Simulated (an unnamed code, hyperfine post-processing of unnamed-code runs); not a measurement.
# LiFePO4: isotropic lines and sites in a paramagnetic 7Li spectrum

Calculated values: DFT, PBEsol+U, plane-wave PAW, default files (PAW set soft_2), collinear spin, scalar-relativistic (unnamed code), contact and point-dipole shifts scaled to 320 K with Θ = 0 K (a pure Curie law); spin-only moments, above the ordering temperature.

```xyz
28
Lattice="10.3244 0.0000 0.0000 0.0000 6.0064 0.0000 0.0000 0.0000 4.6901" Properties=species:S:1:pos:R:3 pbc="T T T"
Fe    7.4188    4.5048    0.1231
Fe    8.0678    1.5016    2.4681
Fe    2.2566    4.5048    2.2220
Fe    2.9056    1.5016    4.5670
P     9.3524    4.5048    2.7258
P     6.1342    1.5016    0.3807
P     4.1902    4.5048    4.3094
P     0.9720    1.5016    1.9643
O     1.7117    2.7297    1.3313
O     3.4505    3.2767    3.6763
O     6.8739    0.2735    1.0138
O     8.6127    5.7329    3.3588
O     8.6127    3.2767    3.3588
O     6.8739    2.7297    1.0138
O     3.4505    5.7329    3.6763
O     1.7117    0.2735    1.3313
O     5.6188    4.5048    3.7092
O     9.8678    1.5016    1.3642
O     0.4566    4.5048    3.3259
O     4.7056    1.5016    0.9809
O     9.3385    4.5048    1.1941
O     6.1481    1.5016    3.5391
O     4.1763    4.5048    1.1510
O     0.9859    1.5016    3.4960
Li    0.0000    3.0032    0.0000
Li    5.1622    3.0032    2.3451
Li    5.1622    0.0000    2.3451
Li    0.0000    0.0000    0.0000
```

7Li MAS at 4.7 T (77.8 MHz), 60 kHz, 320 K; contact and dipolar shift alone, no orbital or quadrupolar part; lines under 1.5 % of the strongest are left out. Lines of the NMR spectrum (strongest = 100):

| position (ppm) | intensity |
| --- | --- |
| -1498.1 | 1.7 |
| -726.7 | 23 |
| 44.8 | 100 |
| 816.2 | 15 |
| 1587.7 | 5.3 |

Q: Find the isotropic shifts among the lines and assign them to the Li sites.

Sidebands are spaced by 771 ppm (the spinning rate over the resonance of 77.8 MHz). An isotropic line need not be the tallest: it is the area-weighted centre of its own family of sidebands, and the one that stays put when the rate is changed. Isotropic shifts: 45 ppm for atom 25 and the 3 atoms equivalent to it (6 Fe through links of 95 to 97° (4), 111° (2) and 122° (2)), reduced anisotropy 1209 ppm.

Run time: 75 s on 4 threads of Arm Neoverse V1, shared host (unnamed code, SCF and fields at the nuclei, PBEsol+U, spin-polarised, LiFePO4, 28 atoms, k-mesh 2×4×5, cutoff 420 eV).

[Logs are printed without paths, hosts, clocks, repeated set-up lines and the standing remarks that a program may print on its own settings, such as how far it seeks lower states.]

[Hosts, paths, dates, database ids (printed as entryN), source tags and the programs' standing remarks are cut or masked in the printed files.]
